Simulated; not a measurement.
# SrO (Fm-3m): Cu_Sr, q = 0, part 2 of 2

One charge state (0) of a substitutional impurity in SrO (Fm-3m), run in a cell of 54 host atoms with 1 Sr taken out and 1 Cu put in.

Plane-wave PAW DFT, r2SCAN; relaxation and single points of a defect supercell.

So far: Starting point; Relaxing the atoms, r2SCAN.

### Step 2. Relaxing the atoms, r2SCAN (continued)

Level of this step: plane-wave PAW DFT, r2SCAN; relaxation of all atoms of a defect supercell; PAW set soft_1.

The steps of the relaxation:

| step | energy less that of the first step (eV) | largest force component (eV/Å) |
| --- | --- | --- |
| 1 | 0.0000 | 0.7771 |
| 2 | 0.4199 | 1.1664 |
| 3 | -0.4891 | 0.5248 |
| 4 | -0.6218 | 0.4862 |
| 5 | -0.7646 | 0.3867 |
| 6 | -0.8822 | 0.4489 |
| 7 | -1.0320 | 0.1995 |
| 8 | -1.0487 | 0.0873 |
| 9 | -1.0499 | 0.0718 |
| 10 | -1.0526 | 0.0212 |
| 11 | -1.0528 | 0.0018 |

Relaxation step 2 was tried and not accepted.

The atoms that moved most (Å, from the sites as typed, ahead of the random displacement, the mean shift of all atoms taken out):

| atom | dx | dy | dz | length |
| --- | --- | --- | --- | --- |
| O52 | 0.080 | 0.000 | -0.592 | 0.597 |
| O30 | 0.079 | 0.000 | 0.591 | 0.596 |
| Cu27 | 0.384 | 0.000 | 0.000 | 0.384 |
| O46 | -0.222 | -0.001 | -0.001 | 0.222 |
| O48 | -0.004 | 0.198 | 0.000 | 0.198 |
| O34 | -0.005 | -0.197 | 0.000 | 0.197 |
| Sr43 | 0.038 | 0.000 | -0.114 | 0.120 |
| Sr21 | 0.038 | -0.001 | 0.114 | 0.120 |

The largest force component ends at 0.0018 eV/Å, within the tolerance of 0.02 eV/Å. The energy fell by 1.05 eV, counted from the randomly displaced start.

Neighbours of Cu27 at the end:

| atom | distance (Å) |
| --- | --- |
| O52 | 2.011 |
| O30 | 2.013 |
| O36 | 2.078 |
| O34 | 2.804 |
| O48 | 2.806 |
| O46 | 3.186 |
| Sr33 | 3.375 |
| Sr11 | 3.375 |
| Sr15 | 3.377 |
| Sr29 | 3.378 |

### Step 3. Single point

Defect states can disperse in a cell of this size, so the energy is taken again at a 2×2×2 shifted mesh, on the relaxed structure. This run also reports how far each state near the gap is spread, and the spin density at the nuclei.

The sampling is now a 2×2×2 shifted mesh.

q0_M1.point/input.yaml

```yaml
crystal:
  checkpoint: "../q0_M1.relax.run"
  host: checkpoint
basis:
  ecutwfc: 500
  xc_grid: 2
hamiltonian:
  xc: r2scan
  pseudopotentials: { kind: paw, paw: { folder: soft_1 } }
kpoints:
  mp_grid: { grid: [2, 2, 2], shift: [0.5, 0.5, 0.5] }
magnetization:
  spin_polarized: true
  initial_magnetization: 1
  spin_locking: { lock_magnetization: hard }
scf:
  occupations: { method: fermi_dirac, width: 0.01 }
  max_iter: 60
output:
  forces: true
  eigenvalues: true
  charged_corrections:
    epsilon: 3.86
    static_epsilon: 21.43
    defect_position: [0.5, 0.5, 0.5]
  eigenstates: { localisation: true }
  populations: true
  efg: {}
checkpoint:
  read: "../q0_M1.relax.run"
  write: "../q0_M1.point.run"
  compress: false
  write_wavefunctions: false
  write_every: 100000
```

The run is started by

```console
$ dft run input.yaml --threads 4 --pin off --max-ram 15073MiB --backend cpu --events-out ev --progress --plain --runs-dir out
```

Numbers of over 12 decimals in the logs are rounded to 6 here.

Output:

```text
[...]
crystal.checkpoint: the structure is that of <dir>, a `relax` run, at its step 11: its result, under r2scan at a charge of 0 e; 54 atoms read, 1 with a starting moment; crystal.structure_sha256 for this input is
Sr: output.efg is read without spin–orbit coupling, which moves field gradients at and beside such atoms by some per cent and up to a factor of two; PAW files take it under magnetization.noncollinear and magnetization.spin_orbit
[...]
Crystal: 54 atoms, lattice volume = 927.516 Å³
Basis set: ecut = 500 eV, 23505 PW (Γ), exchange–correlation on 160×160×160 points (8 copies of the dense FFT grid, shifted against one another)
Bands: 275, of which v1, the nominal top of the filled ones, is band 221 counted from 1 (220 counted from 0)
Symmetry: 1 space group operations
[...]
k-points: 4 of 8 (time reversal used)
[...]
Stability of the state it starts from, as read at its close in the collinear treatment: not read, because the mixer in use, unlike msr1, does not test its closes by its own steps (another_mixer); its run was given moments
Starting moments: Σ|m| = 1 μB on 1 of 54 sites; this step starts from the density that it was given
[...]
SCF iter   1: F=—  HF=-114500.940173 eV  |F-HF|=—  |Δ(HF+E_count)|=         —  Δρ=2.82e-4 (↑2.66e-4 ↓2.82e-4)  dr2=2.78e-3  dr2_τ=3.66e-5  dr2_m=1.56e-5  M=1.000 μB ∫|m|=1.152 μB  β_m=1.20  ethr=3.31e-7  ⟨swp⟩=10.8  Hψ=20639  notcnv=0  defer=61
eigensolver tolerance schedule calibrated: the retry pair's looser diagonalisation under-reported the residual by θ = 0.48 (0.12/decade); [...]
[...]
SCF iter   2: F=—  HF=-114500.939608 eV  |F-HF|=—  |Δ(HF+E_count)|=   5.64e-4  Δρ=1.19e-4 (↑1.15e-4 ↓1.19e-4)  dr2=4.16e-4  dr2_τ=9.69e-6  dr2_m=3.06e-6  M=1.000 μB ∫|m|=1.152 μB  β_m=1.20  ethr=3.31e-7  ⟨swp⟩=3.1  Hψ=3396  notcnv=0  defer=36  κ⁻¹=1.0e0(r=1)
[...]
SCF iter   8: F=-114500.941288 eV  HF=-114500.941288 eV  |F-HF|=3.28e-8  |Δ(HF+E_count)|=   1.09e-7  Δρ=1.18e-6 (↑9.82e-7 ↓1.18e-6)  dr2=1.62e-8  dr2_τ=2.99e-10  dr2_m=1.98e-10  M=1.000 μB ∫|m|=1.152 μB  ethr=1.58e-11  ⟨swp⟩=11.2  Hψ=10536  notcnv=0
SCF 1 converged in 8 iterations: F = -114500.941288 eV  dr2 = 1.62e-8
[...]
this state was not tested for a lower state beside it, because the mixer in use, unlike msr1, does not test its closes by its own steps (another_mixer; see scf.mixing.algorithm and scf.lower_state_search)
SCF converged after 8 iterations
Magnetization: 1.0000 μB (221.0000 up, 220.0000 down)
Absolute magnetization: 1.1459 μB (∫|ρ↑−ρ↓|, with the PAW one-centre terms)
[...]
Per-site moments (μB) at R_I (Å): [(-3.1695660947520472e-6, 1.062096), (0.00450446, 1.035748), (-1.1629765058166404e-5, 1.061780), [... 51 left out ...]
Free energy (F): -114500.941288 eV
[...]
Internal energy: -114500.941288 eV  (E = F + TS)
E sigma→0 (E₀):  -114500.941288 eV
Fermi energy:    8.411762 (↑ 9.554881, ↓ 8.411762) eV
[...]
--- Forces (eV/Å), atoms counted from 1 ---
  atom   1  Sr     0.00148014    -0.00051157     0.00352891
  atom   2  O     -0.00001679    -0.00214636     0.00306796
  [... 6 atoms left out ...]
  atom   9  Sr     0.00271273    -0.00072552    -0.00315769
  [... 11 atoms left out ...]
  atom  21  Sr    -0.00120766     0.00323127    -0.00377545
  [... 5 atoms left out ...]
  atom  27  Cu    -0.00024919     0.00064636    -0.00555631
  [... 2 atoms left out ...]
  atom  30  O     -0.00199589     0.00126826    -0.00711031
  [... 3 atoms left out ...]
  atom  34  O      0.00208375     0.00735678     0.00128306
  [... 1 atom left out ...]
  atom  36  O      0.00514158    -0.00252861     0.00256105
  [... 6 atoms left out ...]
  atom  43  Sr    -0.00051574    -0.00107200     0.00367492
  [... 2 atoms left out ...]
  atom  46  O      0.01104533     0.00326295     0.00271507
  [... 1 atom left out ...]
  atom  48  O     -0.00455906    -0.00930856    -0.00076332
  [... 3 atoms left out ...]
  atom  52  O     -0.00710011    -0.00163810     0.00933505
  [... 2 atoms left out ...]
  max |Σ_I F_I| component: 9.17e-3 eV/Å
--- PAW observables at the nuclei: V_zz in 10²¹ V/m², potentials from the cell's mean, atoms counted from 1 ---
  [... 16 lines on atoms farther from the defect left out ...]
  atom   9  Sr V_zz =    +4.090256   η = 0.5486   by run symmetry: allowed
            electrostatic potential = -5510.999187 V   contact ρ = 414135.856665 e/Å³   contact ρ_s (e/Å³): all electrons -0.018130, valence -0.017546
  [... 22 lines on atoms farther from the defect left out ...]
  atom  21  Sr V_zz =    +5.176605   η = 0.0974   by run symmetry: allowed
[...]
atom  27  Cu V_zz =   -11.856772   η = 0.6785   by run symmetry: allowed
[...]
atom  30  O  V_zz =    +8.198259   η = 0.0363   by run symmetry: allowed
[...]
atom  34  O  V_zz =    +1.016401   η = 0.5418   by run symmetry: allowed
[...]
atom  36  O  V_zz =    +7.515865   η = 0.1420   by run symmetry: allowed
[...]
atom  43  Sr V_zz =    +5.220992   η = 0.0939   by run symmetry: allowed
[...]
atom  46  O  V_zz =    -0.694384   η = 0.9450   by run symmetry: allowed
[...]
atom  48  O  V_zz =    +1.002401   η = 0.5498   by run symmetry: allowed
[...]
atom  52  O  V_zz =    +8.202630   η = 0.0365   by run symmetry: allowed
[...]
--- Band table (eV; the first three rows and the last of 8) ---
[...]
[... further k-points left out ...]
--- Löwdin populations: 54 sites ---
  site symbol       q [e]    m [muB]
     0     Sr      8.3333    -0.0000
     1      O      7.3742     0.0046
  [... 6 atoms left out ...]
     8     Sr      8.3320    -0.0004
  [... 11 atoms left out ...]
    20     Sr      8.3298    -0.0001
  [... 5 atoms left out ...]
    26     Cu     17.9358     0.5538
  [... 2 atoms left out ...]
    29      O      7.2522     0.1082
  [... 3 atoms left out ...]
    33      O      7.3617     0.0197
  [... 1 atom left out ...]
    35      O      7.2669     0.1576
  [... 6 atoms left out ...]
    42     Sr      8.3298    -0.0001
  [... 2 atoms left out ...]
    45      O      7.3638     0.0317
  [... 1 atom left out ...]
    47      O      7.3618     0.0196
  [... 3 atoms left out ...]
    51      O      7.2520     0.1086
  [... 2 atoms left out ...]
  spilling = 0.017497 (of n_electrons = 441.000000)
```

Run time: 5.2 min. Hardware: 4 threads of Arm Neoverse V1, shared host; peak memory 6.6 GiB; 19 min of CPU time.

In the SCF lines HF is the Harris–Foulkes energy and dr2 the Hartree energy of the density residual, in eV; the loop may stop once dr2 is under the threshold and the program's other checks hold. Hψ counts applications of the Hamiltonian.

Under r2SCAN at a 2×2×2 shifted mesh the largest force component on this structure is 0.01 eV/Å.

From eigenstates.tsv, first k-point; energies on the run's zero. The participation number counts the atoms that a state is spread over, of 54; bands count from 0.

| spin | band | energy (eV) | occupation | participation | largest share on | share |
| --- | --- | --- | --- | --- | --- | --- |
| down | 214 | 7.287 | 1.00 | 25.3 | O32 | 0.06 |
| down | 215 | 7.336 | 1.00 | 17.1 | Cu27 | 0.11 |
| down | 216 | 7.362 | 1.00 | 14.4 | Cu27 | 0.13 |
| down | 217 | 7.378 | 1.00 | 12.1 | Cu27 | 0.19 |
| down | 218 | 7.400 | 1.00 | 6.7 | Cu27 | 0.27 |
| down | 219 | 7.812 | 1.00 | 4.3 | Cu27 | 0.38 |
| down | 220 | 9.018 | 0.00 | 2.5 | Cu27 | 0.60 |
| down | 221 | 11.722 | 0.00 | 45.8 | Sr49 | 0.04 |
| down | 222 | 11.749 | 0.00 | 47.1 | Sr49 | 0.03 |
| down | 223 | 11.786 | 0.00 | 45.4 | Sr53 | 0.03 |
| down | 224 | 11.816 | 0.00 | 34.6 | Cu27 | 0.08 |
| up | 215 | 7.265 | 1.00 | 16.9 | Cu27 | 0.12 |
| up | 216 | 7.285 | 1.00 | 16.4 | Cu27 | 0.13 |
| up | 217 | 7.309 | 1.00 | 22.7 | O34 | 0.09 |
| up | 218 | 7.337 | 1.00 | 26.0 | O44 | 0.06 |
| up | 219 | 7.444 | 1.00 | 8.8 | Cu27 | 0.20 |
| up | 220 | 7.617 | 1.00 | 6.3 | O48 | 0.22 |
| up | 221 | 11.720 | 0.00 | 45.7 | Sr49 | 0.04 |
| up | 222 | 11.748 | 0.00 | 47.2 | Sr49 | 0.03 |
| up | 223 | 11.768 | 0.00 | 32.1 | Cu27 | 0.10 |
| up | 224 | 11.784 | 0.00 | 45.6 | Sr53 | 0.03 |
| up | 225 | 12.190 | 0.00 | 45.5 | Sr49 | 0.04 |

Under r2SCAN at the first k-point of a 2×2×2 shifted mesh, the highest filled state is spin down, spread over 4 of 54 atoms, and the lowest empty one, 1.21 eV above it, is spin down, spread over 3 of 54 atoms.

Valence electrons by atom (Löwdin), nearest atoms first, with the excess over far atoms of the same element, which can also hold differences between inequivalent host sites (the log counts sites from 0):

| atom | distance from the centre (Å) | electrons | excess |
| --- | --- | --- | --- |
| Cu27 | 0.39 | 17.936 | - |
| O30 | 1.99 | 7.252 | -0.121 |
| O52 | 2.00 | 7.252 | -0.121 |
| O36 | 2.47 | 7.267 | -0.106 |
| O34 | 2.77 | 7.362 | -0.011 |
| O48 | 2.78 | 7.362 | -0.011 |
| O46 | 2.80 | 7.364 | -0.009 |
| Sr21 | 3.54 | 8.330 | -0.001 |

The largest moments in the atoms' spheres: Cu27 0.60, O36 0.13, O52 0.08, O30 0.08, O46 0.03, O34 0.02 μB.

Contact couplings A = (2/3) μ0 ge μB gN μN ρs / (2S h), for each element's most abundant magnetic isotope:

| atom | isotope | distance from the centre (Å) | contact spin density (e/Å³) | A (MHz) |
| --- | --- | --- | --- | --- |
| Cu27 | 63Cu | 0.39 | -0.277 | -48.7 |
| O36 | 17O | 2.47 | 0.402 | -36.1 |
| O52 | 17O | 2.00 | 0.243 | -21.8 |
| O30 | 17O | 1.99 | 0.242 | -21.7 |
| O46 | 17O | 2.80 | 0.0684 | -6.1 |
| Sr17 | 87Sr | 5.12 | 0.149 | -4.3 |
| O34 | 17O | 2.77 | 0.0315 | -2.8 |
| O48 | 17O | 2.78 | 0.0313 | -2.8 |
| Sr37 | 87Sr | 5.20 | 0.0459 | -1.3 |
| Sr33 | 87Sr | 3.64 | -0.0417 | 1.2 |

From the caveats of place-levels on the r2SCAN run of this state at a 2×2×2 shifted mesh, each cut to its opening words:

- charge 0 (1 μB): its alignment with the host at atomic sites is doubtful: the cell is too small to show whether the defect's potential has decayed: take a larger one
- charge 0 (1 μB): flagged: stability check not made

### Step 4. Outcome

```
charge                                                                 : 0
total moment                                                           : 1.00 μB, locked in the input
energy gained in the first finished relaxation of this state as set up : 1.05 eV, from the randomly displaced start
largest displacement from the ideal sites                              : 0.60 Å
neighbours of Cu27                                                     : O 2.01, O 2.01, O 2.08, O 2.80, O 2.81, O 3.19 Å
move of Cu27 off its site                                              : 0.38 Å
highest filled state at the first k-point                              : spin down, spread over 4 of 54 atoms
lowest empty state at the first k-point                                : 1.21 eV above it, spin down, spread over 3 of 54 atoms
largest moment in an atom's sphere                                     : 0.60 μB on Cu27
largest contact hyperfine coupling                                     : -49 MHz (63Cu, Cu27)
```

At charge 0 the cell relaxes by 1.05 eV from its start (a figure that depends in part on that start) in its first finished relaxation; after the last one (r2SCAN) atoms stand up to 0.60 Å from the ideal sites; at the first k-point the highest filled state is spread over 4 of 54 atoms and the lowest empty one lies 1.21 eV above it. place-levels (r2SCAN) holds charge 0 at 1 μB, and puts (+1/0) at 0.38 eV and (0/−1) at 1.13 eV above the valence top, with a gap of 3.80 eV. The energy fell by 1.053 eV from the randomly displaced start; against the sites as typed, O52 ends farthest off, by 0.60 Å, once the mean shift is taken out. What this leaves open: r2SCAN makes the gap too small and tends to spread out bound carriers.

[Logs are printed without paths, hosts, clocks, repeated set-up lines and the standing remarks that a program may print on its own settings, such as how far it seeks lower states.]

[Hosts, paths, dates, database ids (printed as entryN), source tags and the programs' standing remarks are cut or masked in the printed files.]

[A defect's name tells the site on which it was built; relaxed atoms can leave that site.]

[For some hosts the program warned that the k-mesh of the response run may be too coarse for force constants and the static dielectric constant; such warnings are not shown here.]
